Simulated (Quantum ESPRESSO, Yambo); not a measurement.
SrHfN2 (R-3m), treated twice.

```xyz
4
Lattice="1.6784 0.9690 5.9220 -1.6784 0.9690 5.9220 0.0000 -1.9380 5.9220" Properties=species:S:1:pos:R:3 pbc="T T T"
Sr    0.0000    0.0000    0.0000
Hf    0.0000    0.0000    8.8830
N     0.0000    0.0000    4.1330
N     0.0000    0.0000   13.6331
```

The cell and positions are those that the Materials Project relaxed with its own functionals (PBE, PBE+U or r2SCAN), kept fixed. Spin-orbit coupling is left out unless a run names it.

The first (Yambo, G0W0 on LDA, norm-conserving files, 4×4×4 mesh, 76 bands, screening to 95.2 eV, Godby-Needs plasmon pole) moved the gap on the mesh from 0.24 eV to 0.80 eV.

Question: What gap does the second give (Yambo, evGW0 on LDA, norm-conserving files, 4×4×4 mesh, 76 bands, screening to 95.2 eV, Godby-Needs plasmon pole, carried to self-consistency)?

0.89 eV, that is +0.09 eV from the first. Updating the levels in G widens the gap a little.

The many-body steps are scalar-relativistic: spin-orbit coupling is not in them.

Measured cost of this study's runs, whether or not they are used above (LDA, SrHfN2, 4 atoms, cutoff 72 Ry), all on 4 MPI ranks of Arm Neoverse V2, shared host:

| program | run | k-mesh | bands | wall time |
| --- | --- | --- | --- | --- |
| Quantum ESPRESSO's pw.x | SCF | 8×8×8 | – | 52 s |
| Quantum ESPRESSO's pw.x | states at fixed density | 4×4×4 | 76 | 13 s |

Each time is that of one step. Some steps read the files of earlier runs, which need not all be listed here.

[Paths, hosts, dates, memory and timing lines, banners, echoed tables and standing remarks are left out of the program output.]

[Logs are printed without paths, hosts, clocks, repeated set-up lines and the standing remarks that a program may print on its own settings, such as how far it seeks lower states.]

[Runs of the session that timed out or met a known fault of the program may be left out.]

[Hosts, paths, dates, database ids (printed as entryN), source tags and the programs' standing remarks are cut or masked in the printed files.]

[This study's Quantum ESPRESSO runs used version 7.5.]
